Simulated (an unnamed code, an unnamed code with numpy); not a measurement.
# Band extrema and thermoelectric coefficients of PbS (Galena)

Wanted: the gap, valleys, effective masses and constant-relaxation-time transport of PbS (Galena).

Program: the unnamed code. Level of theory: DFT PBE, scalar-relativistic, plane waves, norm-conserving pseudopotentials. Results are calculated unless marked as measured.

This is a report of a sequence of runs, with most program output left out.

The database entry behind the starting cell differs from later determinations by our own check (about 0.1 % short), so it need not match the best structure at ambient conditions.

## Step 1: The structure

It takes space group Fm-3m (No. 225, cubic). The conventional cell has a = 5.931 Å, b = 5.931 Å, c = 5.931 Å, α = 90.00°, β = 90.00°, γ = 90.00°. Nearest to Pb lie 6 S at 2.97 Å. Nearest to S lie 6 Pb at 2.97 Å. Farther neighbours and most contacts between anions are not listed.

As a file:

```cif
data_structure
_symmetry_space_group_name_H-M 'Fm-3m'
_symmetry_Int_Tables_number 225
_cell_length_a 5.9315
_cell_length_b 5.9315
_cell_length_c 5.9315
_cell_angle_alpha 90.000
_cell_angle_beta 90.000
_cell_angle_gamma 90.000
_cell_volume 208.69
loop_
_atom_site_label
_atom_site_type_symbol
_atom_site_symmetry_multiplicity
_atom_site_Wyckoff_symbol
_atom_site_fract_x
_atom_site_fract_y
_atom_site_fract_z
_atom_site_occupancy
Pb1 Pb 4 a 0.00000 0.00000 0.00000 1
S1 S 4 b 0.50000 0.00000 0.00000 1
```

## Step 2: A first look on a coarse mesh

A cheap first run: it tells metal from semiconductor and sets the mesh and the occupations of what follows.

input.yaml reads:

```yaml
crystal:
  lattice:
    - [0.0, 2.96575, 2.96575]
    - [2.96575, 0.0, 2.96575]
    - [2.96575, 2.96575, 0.0]
  atoms:
    - { symbol: Pb, position: [0.0, 0.0, 0.0] }
    - { symbol: S, position: [0.5, 0.5, 0.5] }
kpoints:
  mp_grid: { grid: [6, 6, 6] }
hamiltonian:
  xc: pbe
  pseudopotentials: { kind: nc }
scf:
  occupations: { method: gaussian, width: 0.05 }
output:
  forces: true
  stress: true
  eigenvalues: true
```

Started as:

```
$ dft run input.yaml --threads 4 --pin off --max-ram 9216MiB --backend cpu --events-out ev --progress --plain --runs-dir out
```

Run time: 2 s. Hardware: 4 threads of Arm Neoverse V1, shared host; peak memory 0.37 GiB; 4.3 s of CPU time.

This step gave:

| Item | Value |
| --- | --- |
| free energy | -2555.2017 eV |
| pressure | 2.225 GPa |
| energy per atom | -1277.6009 eV |
| volume per atom | 26.09 Å³ |
| VBM k | 0, 0, -0.5 |
| CBM k | 0, 0, -0.5 |
| gap on the ground-state mesh | 0.3636 eV |
| direct gap on the ground-state mesh | 0.3636 eV |

The cell starts compressed (2.2 GPa), and the mesh shows a gap of 0.36 eV.

## Step 3: Run at the given cell

The cell keeps its given size, so that the results do not carry the functional's error in volume. Symmetry or small forces leave the ions in place.

input.yaml, the sections that differ from step 2:

```yaml
kpoints:
  mp_grid: { grid: [10, 10, 10] }
scf:
  occupations: { method: gaussian, width: 0.02 }
output:
  forces: true
  stress: true
  eigenvalues: true
  populations: true
# crystal, hamiltonian: as in step 2
```

Run time: 2.8 s. Hardware: 4 threads; peak memory 0.43 GiB.

This step gave:

```yaml
free_energy: -2555.1997 eV
pressure: 2.255 GPa
energy_per_atom: -1277.5999 eV
gap_on_the_ground_state_mesh: 0.3621 eV
direct_gap_on_the_ground_state_mesh: 0.3621 eV
```

For the gap on the ground-state mesh, step 2 gave 0.364 eV; this run, with k-mesh 10×10×10 and smearing width 0.02 eV, gives 0.362 eV.

## Step 4: Band mesh and path

Transport needs the bands over the whole zone. They are solved at fixed density on 14×14×14 points, with empty bands.

input.yaml, the sections that differ from step 3:

```yaml
kpoints:
  mp_grid: { grid: [10, 10, 10] }
  band_path:
    path:
      - [[0.0, 0.0, 0.0], [0.5, 0.0, 0.5], [0.625, 0.25, 0.625]]
      - [[0.375, 0.375, 0.75], [0.0, 0.0, 0.0], [0.5, 0.5, 0.5], [0.5, 0.25, 0.75], [0.5, 0.0, 0.5]]
    npoints: 8
scf:
  occupations: { method: gaussian, width: 0.01 }
  n_extra_bands: 8
output:
  eigenvalues: true
  boltztrap: { nscf_kmesh: [14, 14, 14] }
checkpoint:
  read: start.run
  write: ck
  compress: false
  write_wavefunctions: false
  write_every: 100000
# crystal, hamiltonian: as in step 3
```

It took 5.6 s on 4 threads; peak memory 0.41 GiB; 21 s of CPU time.

Electronic bands along the path, in eV, zero at the Fermi level of the run; v1 is the highest filled band, c1 the lowest empty one:

| point | v3 | v2 | v1 | c1 | c2 | c3 | c4 |
| --- | --- | --- | --- | --- | --- | --- | --- |
| Γ | -2.36 | -2.36 | -2.36 | 5.04 | 5.04 | 5.04 | 6.52 |
| halfway | -3.02 | -3.02 | -1.91 | 2.25 | 4.55 | 4.74 | 4.74 |
| X | -5.38 | -3.63 | -3.63 | 3.67 | 5.39 | 5.50 | 5.50 |
| halfway | -5.28 | -3.50 | -3.34 | 3.70 | 5.00 | 5.24 | 5.39 |
| U | -4.96 | -3.13 | -2.67 | 3.14 | 3.95 | 4.87 | 6.04 |
| jump to K | -4.96 | -3.13 | -2.67 | 3.14 | 3.95 | 4.87 | 6.04 |
| halfway | -3.29 | -1.90 | -0.77 | 1.29 | 2.33 | 3.96 | 7.38 |
| Γ | -2.36 | -2.36 | -2.36 | 5.04 | 5.04 | 5.04 | 6.52 |
| halfway | -2.20 | -2.20 | -1.35 | 2.17 | 3.04 | 3.04 | 6.67 |
| L | -1.97 | -1.97 | -0.18 | 0.18 | 1.78 | 1.78 | 8.48 |
| halfway | -3.62 | -3.20 | -1.18 | 1.38 | 3.22 | 3.84 | 7.81 |
| W | -4.61 | -4.61 | -1.21 | 2.01 | 4.48 | 4.48 | 7.97 |
| halfway | -5.17 | -3.95 | -2.59 | 3.81 | 3.90 | 5.11 | 6.19 |
| X | -5.38 | -3.63 | -3.63 | 3.67 | 5.39 | 5.50 | 5.50 |

The path shows a direct gap of 0.36 eV (valence top at L, conduction bottom at L).

## Step 5: Curvature at the band edges

The curvature is taken from levels at small steps around each extremum, in 13 directions and at two step lengths.

input.yaml, the sections that differ from step 4:

```yaml
kpoints:
  mp_grid: { grid: [10, 10, 10] }
output:
  eigenvalues: true
  eigenstates:
    kpoints:
      - [0.0, 0.0, -0.5]
      - [0.0, 0.00377611, -0.49622389]
      - [0.00377611, 0.0, -0.49622389]
      - [0.00377611, 0.00377611, -0.5]
      - [0.002670113, 0.002670113, -0.494659774]
      - [-0.002670113, 0.002670113, -0.5]
      - [0.002670113, 0.005340226, -0.497329887]
      - [-0.002670113, 0.0, -0.497329887]
      [... 98 more points cut here ...]
# crystal, hamiltonian, scf, checkpoint: as in step 4
```

Elapsed: 4.9 s, on 4 threads; peak memory 0.41 GiB; 19 s of CPU time.

Numbers from this step:

* gap: 0.3621 eV
* least direct gap at the extrema: 0.3621 eV

Principal masses from central differences at 0.008 and 0.03 1/Å; none where several bands meet, where no mass tensor could be fitted or where the gap at the point is too small for a parabola. Band extrema:

| band | point | k1 | k2 | k3 | valleys in the zone | degeneracy | E - E_VBM (eV) | direct gap there (eV) | m1 (m_e) | m2 (m_e) | m3 (m_e) | DOS mass of one valley (m_e) | conductivity mass (m_e) | non-parabolicity (1/eV) |
| --- | --- | --- | --- | --- | --- | --- | --- | --- | --- | --- | --- | --- | --- | --- |
| conduction | L | 0 | 0 | -0.5 | 4 | 1 | 0.3621 | 0.3621 | 0.118 | 0.156 | 0.156 | 0.142 | 0.141 | 1.7 |
| valence | L | 0 | 0 | -0.5 | 4 | 1 | 0 | 0.3621 | 0.118 | 0.118 | 0.136 | 0.123 | 0.123 | 1.7 |

Cartesian directions of the cell. Directional masses, by row:

| band | point | branch from the edge | offset from the edge (eV) | m along 100 (m_e) | m along 010 (m_e) | m along 001 (m_e) | m along 110 (m_e) | m along 101 (m_e) | m along 011 (m_e) | m along 111 (m_e) |
| --- | --- | --- | --- | --- | --- | --- | --- | --- | --- | --- |
| conduction | L | 1 | 0 | 0.141 | 0.141 | 0.141 | 0.129 | 0.156 | 0.156 | 0.151 |
| valence | L | 1 | 0 | 0.123 | 0.123 | 0.123 | 0.129 | 0.118 | 0.118 | 0.119 |

Band alignment, in eV, zero at the valence-band maximum:

|  | energy (eV) |
| --- | --- |
| conduction L | 0.36 |
| valence L | 0.00 |

The refined gap is 0.362 eV, within a few meV of the value on the ground-state mesh. Spin–orbit coupling is left out, and with these heavy atoms it can move the edges and change the masses.

## Step 6: Boltzmann transport at constant relaxation time

Boltzmann transport with one relaxation time: doping only moves the chemical potential, and τ drops out of the Seebeck and Hall coefficients.

This step: DFT PBE, scalar-relativistic, plane waves, norm-conserving pseudopotentials (unnamed code with numpy post-processing).

This step gave:

```
hole density-of-states mass at 300 K     : 0.363 m_e, all valleys
electron density-of-states mass at 300 K : 0.391 m_e, all valleys; rough where light
gap used                                 : 0.3621 eV
```

Rigid bands, constant relaxation time; rows that the mesh does not resolve are left out; x, y and z agree. Transport, by row, the first 40 of 42 rows:

| T (K) | doping (cm^-3, + holes) | mu - E_VBM (eV) | S x (uV/K) | sigma/tau x (1/(Ω m s)) | kappa_e/tau x (W/(m K s)) | S² sigma/tau x (W/(m K² s)) | R_H, B along z (cm³/C) | Lorenz number (1e-8 V²/K²) | conductivity mass (m_e) | minority/majority carriers | mean S with tau ~ 1/DOS (uV/K) |
| --- | --- | --- | --- | --- | --- | --- | --- | --- | --- | --- | --- |
| 300 | -1.00e21 | 0.8839 | -26 | 8.35e19 | 6.13e14 | 5.64e10 | -0.00469 | 2.45 | 0.337 | 7.80e-18 | -6.8 |
| 300 | -3.00e20 | 0.6587 | -40.3 | 3.09e19 | 2.25e14 | 5.02e10 | -0.0182 | 2.43 | 0.274 | 1.60e-13 | -10.3 |
| 300 | -1.00e20 | 0.5279 | -64 | 1.26e19 | 8.82e13 | 5.18e10 | -0.0593 | 2.33 | 0.223 | 7.40e-11 | -28.8 |
| 300 | -1.00e19 | 0.3876 | -186.3 | 1.60e18 | 9.37e12 | 5.57e10 | -0.621 | 1.95 | 0.176 | 1.70e-7 | -117.4 |
| 300 | -3.00e18 | 0.3476 | -280.5 | 4.96e17 | 2.77e12 | 3.90e10 | -2.07 | 1.86 | 0.17 | 2.70e-6 | -214.8 |
| 300 | -1.00e18 | 0.3165 | -372.2 | 1.67e17 | 9.23e11 | 2.31e10 | -6.22 | 1.84 | 0.169 | 2.60e-5 | -307.8 |
| 300 | -1.00e17 | 0.2558 | -564.1 | 1.68e16 | 1.33e11 | 5.36e9 | -61.5 | 2.64 | 0.168 | 0.0028 | -501.1 |
| 300 | 1.00e20 | -0.1782 | 59.9 | 1.36e19 | 9.59e13 | 4.90e10 | 0.058 | 2.34 | 0.206 | 5.20e-11 | 14.7 |
| 300 | 3.00e20 | -0.3072 | 41.1 | 3.15e19 | 2.37e14 | 5.33e10 | 0.017 | 2.51 | 0.268 | 1.20e-13 | -1.9 |
| 300 | 1.00e21 | -0.4806 | 46.3 | 8.24e19 | 6.45e14 | 1.77e11 | 0.00388 | 2.61 | 0.342 | 4.30e-17 | -10.7 |
| 600 | -1.00e21 | 0.8748 | -52.2 | 8.29e19 | 1.21e15 | 2.26e11 | -0.00464 | 2.42 | 0.34 | 8.00e-10 | -12.8 |
| 600 | -3.00e20 | 0.6451 | -81 | 3.03e19 | 4.30e14 | 1.99e11 | -0.0182 | 2.37 | 0.279 | 2.30e-7 | -26.2 |
| 600 | -1.00e20 | 0.5071 | -124.5 | 1.19e19 | 1.59e14 | 1.85e11 | -0.0592 | 2.22 | 0.236 | 9.90e-6 | -60.4 |
| 600 | -3.00e19 | 0.4042 | -197.9 | 4.00e18 | 5.02e13 | 1.57e11 | -0.205 | 2.09 | 0.211 | 2.40e-4 | -121.9 |
| 600 | -1.00e19 | 0.3335 | -278.4 | 1.40e18 | 1.96e13 | 1.09e11 | -0.612 | 2.33 | 0.201 | 0.0028 | -199.2 |
| 600 | -3.00e18 | 0.2676 | -342.4 | 4.56e17 | 1.53e13 | 5.34e10 | -1.79 | 5.6 | - | 0.033 | -265 |
| 600 | -1.00e18 | 0.2195 | -264.7 | 2.19e17 | 2.38e13 | 1.54e10 | -2.48 | 18.1 | - | 0.2 | -203.3 |
| 600 | -1.00e17 | 0.1825 | -17.5 | 1.71e17 | 2.95e13 | 52400000 | 0.0367 | 28.8 | - | 0.84 | 3.2 |
| 600 | 1.00e17 | 0.1734 | 57.9 | 1.72e17 | 2.92e13 | 5.76e8 | 0.979 | 28.3 | - | 0.84 | 65 |
| 600 | 1.00e18 | 0.1364 | 283.3 | 2.34e17 | 2.27e13 | 1.88e10 | 2.91 | 16.2 | - | 0.2 | 243.6 |
| 600 | 3.00e18 | 0.088 | 338.7 | 4.99e17 | 1.51e13 | 5.73e10 | 1.82 | 5.03 | - | 0.032 | 275.9 |
| 600 | 1.00e19 | 0.0215 | 269.6 | 1.54e18 | 2.15e13 | 1.12e11 | 0.608 | 2.33 | 0.183 | 0.0028 | 201.5 |
| 600 | 3.00e19 | -0.0506 | 190.4 | 4.37e18 | 5.69e13 | 1.58e11 | 0.202 | 2.17 | 0.194 | 2.30e-4 | 119.3 |
| 600 | 1.00e20 | -0.1552 | 121.9 | 1.27e19 | 1.82e14 | 1.88e11 | 0.058 | 2.4 | 0.222 | 9.10e-6 | 44.5 |
| 600 | 3.00e20 | -0.286 | 90.7 | 3.06e19 | 4.98e14 | 2.52e11 | 0.017 | 2.71 | 0.276 | 2.40e-7 | 3.7 |
| 600 | 1.00e21 | -0.4591 | 84.6 | 8.17e19 | 1.27e15 | 5.84e11 | 0.00389 | 2.59 | 0.345 | 2.60e-9 | -6.8 |
| 900 | -1.00e21 | 0.8591 | -78.3 | 8.17e19 | 1.78e15 | 5.01e11 | -0.00456 | 2.42 | 0.345 | 6.20e-7 | -19.8 |
| 900 | -3.00e20 | 0.6219 | -119.4 | 2.93e19 | 6.17e14 | 4.18e11 | -0.0181 | 2.34 | 0.288 | 4.40e-5 | -46.8 |
| 900 | -1.00e20 | 0.4723 | -175.8 | 1.11e19 | 2.31e14 | 3.44e11 | -0.0583 | 2.31 | 0.253 | 9.10e-4 | -95.1 |
| 900 | -3.00e19 | 0.3505 | -246.5 | 3.71e18 | 1.10e14 | 2.25e11 | -0.189 | 3.3 | 0.231 | 0.014 | -160.4 |
| 900 | -1.00e19 | 0.2646 | -243.7 | 1.57e18 | 1.33e14 | 9.30e10 | -0.37 | 9.44 | - | 0.12 | -166.1 |
| 900 | -3.00e18 | 0.2083 | -109.6 | 1.06e18 | 1.77e14 | 1.27e10 | -0.223 | 18.6 | - | 0.47 | -67.3 |
| 900 | -1.00e18 | 0.1886 | -30.2 | 1.01e18 | 1.85e14 | 9.19e8 | -0.0543 | 20.5 | - | 0.77 | -9.9 |
| 900 | -1.00e17 | 0.1795 | 8.9 | 1.00e18 | 1.86e14 | 78800000 | 0.0338 | 20.6 | - | 0.97 | 17.9 |
| 900 | 1.00e17 | 0.1774 | 17.6 | 1.00e18 | 1.86e14 | 3.11e8 | 0.0535 | 20.6 | - | 0.97 | 24.1 |
| 900 | 1.00e18 | 0.1683 | 56.3 | 1.01e18 | 1.85e14 | 3.21e9 | 0.139 | 20.2 | - | 0.77 | 51.2 |
| 900 | 3.00e18 | 0.1485 | 133 | 1.08e18 | 1.76e14 | 1.91e10 | 0.294 | 18.1 | - | 0.47 | 103.8 |
| 900 | 1.00e19 | 0.0923 | 255.3 | 1.63e18 | 1.34e14 | 1.07e11 | 0.388 | 9.11 | - | 0.12 | 180.1 |
| 900 | 3.00e19 | 0.0066 | 252.4 | 3.88e18 | 1.24e14 | 2.47e11 | 0.189 | 3.56 | 0.221 | 0.014 | 156.9 |
| 900 | 1.00e20 | -0.1129 | 186.9 | 1.14e19 | 2.83e14 | 3.99e11 | 0.057 | 2.74 | 0.247 | 9.40e-4 | 81.1 |

Mean of the diagonal. Table of Seebeck coefficient by p-type doping:

| p-type doping (cm^-3) | 300 K (μV/K) | 600 K (μV/K) | 900 K (μV/K) |
| --- | --- | --- | --- |
| 1.0e17 | - | 57.9 | 17.6 |
| 1.0e18 | - | 283 | 56.3 |
| 3.0e18 | - | 339 | 133 |
| 1.0e19 | - | 270 | 255 |
| 3.0e19 | - | 190 | 252 |
| 1.0e20 | 59.9 | 122 | 187 |
| 3.0e20 | 41.1 | 90.7 | 143 |
| 1.0e21 | 46.3 | 84.6 | 116 |

The density of states has structure finer than the step of the table below, so its rows give means over 0.1 eV, whole bins alone (the curve runs from -1.5 to 1.86 eV). Peaks (eV: height): -1.04: 2.97, -0.88: 1.40, 1.78: 1.08.

Table of density of states by energy, zero at the valence-band maximum; means over each step:

| energy (eV) | density of states (states/eV/cell) |
| --- | --- |
| -1.4 | 0.970 |
| -1.3 | 1.10 |
| -1.2 | 1.33 |
| -1.1 | 1.96 |
| -1.0 | 1.97 |
| -0.9 | 1.20 |
| -0.8 | 0.934 |
| -0.7 | 0.805 |
| -0.6 | 0.698 |
| -0.5 | 0.428 |
| -0.4 | 0.198 |
| -0.3 | 0.109 |
| -0.2 | 0.0609 |
| -0.1 | 0.0296 |
| 0.0 | 0.00625 |
| 0.1 | 0 |
| 0.2 | 0 |
| 0.3 | 5.0e-5 |
| 0.4 | 0.0171 |
| 0.5 | 0.0447 |
| 0.6 | 0.0817 |
| 0.7 | 0.122 |
| 0.8 | 0.178 |
| 0.9 | 0.236 |
| 1.0 | 0.302 |
| 1.1 | 0.389 |
| 1.2 | 0.505 |
| 1.3 | 0.696 |
| 1.4 | 0.764 |
| 1.5 | 0.842 |
| 1.6 | 0.913 |
| 1.7 | 0.970 |
| 1.8 | 1.03 |

The hot, lightly doped rows show conduction by both carriers. Its onset is set by the gap, which a semilocal level does not get right.

Settings: bands on 14×14×14 points, 692 star functions (5 a point), sums on 90×90×90; no shift of the gap.

The thermal density-of-states mass of electrons, 0.39 mₑ, agrees with 0.36 mₑ from the curvature and the valley count.

## Step 7: Results

```
gap                                                      : 0.362 eV, direct
valence-band maximum                                     : L
conduction-band minimum                                  : L
electron masses (mₑ)                                     : 0.118, 0.156, 0.156
electron valleys                                         : 4
hole masses (mₑ)                                         : 0.118, 0.118, 0.136
hole valleys                                             : 4
Seebeck coefficient at 300 K, n-type 1e19 cm⁻³ (x, y, z) : -186, -186, -186 µV/K
```

PbS (Galena) has a direct gap of 0.36 eV at this level, from L to L, with conductivity masses of 0.14 mₑ (from the curvature) for electrons and 0.12 mₑ for holes. It turns non-parabolic quickly (1.7 per eV), so the mass rises with filling. At 1e20 cm⁻³ and 300 K the power factor over τ is about equal for electrons and holes. At low doping and high temperature, carriers excited across this gap cut the Seebeck coefficient and raise the Lorenz number. Between 1e17 and 1e18 cm⁻³ the Seebeck coefficient of electrons falls by 192 µV/K, the (k/e) ln 10 = 198 µV/K a decade of a non-degenerate gas. Semilocal functionals usually give gaps that are too small, and light masses that are too light along with them. Spin–orbit coupling is left out, which can shift and split bands of the heavier elements. The cell is held at the given size, where this functional leaves a pressure of 2.3 GPa; gaps, masses and elastic constants belong to that cell.

[Launcher and loader lines and one remark on files are left out of these logs.]

[Logs are printed without paths, hosts, clocks, repeated set-up lines and the standing remarks that a program may print on its own settings, such as how far it seeks lower states.]

[Hosts, paths, dates, database ids (printed as entryN), source tags and the programs' standing remarks are cut or masked in the printed files.]
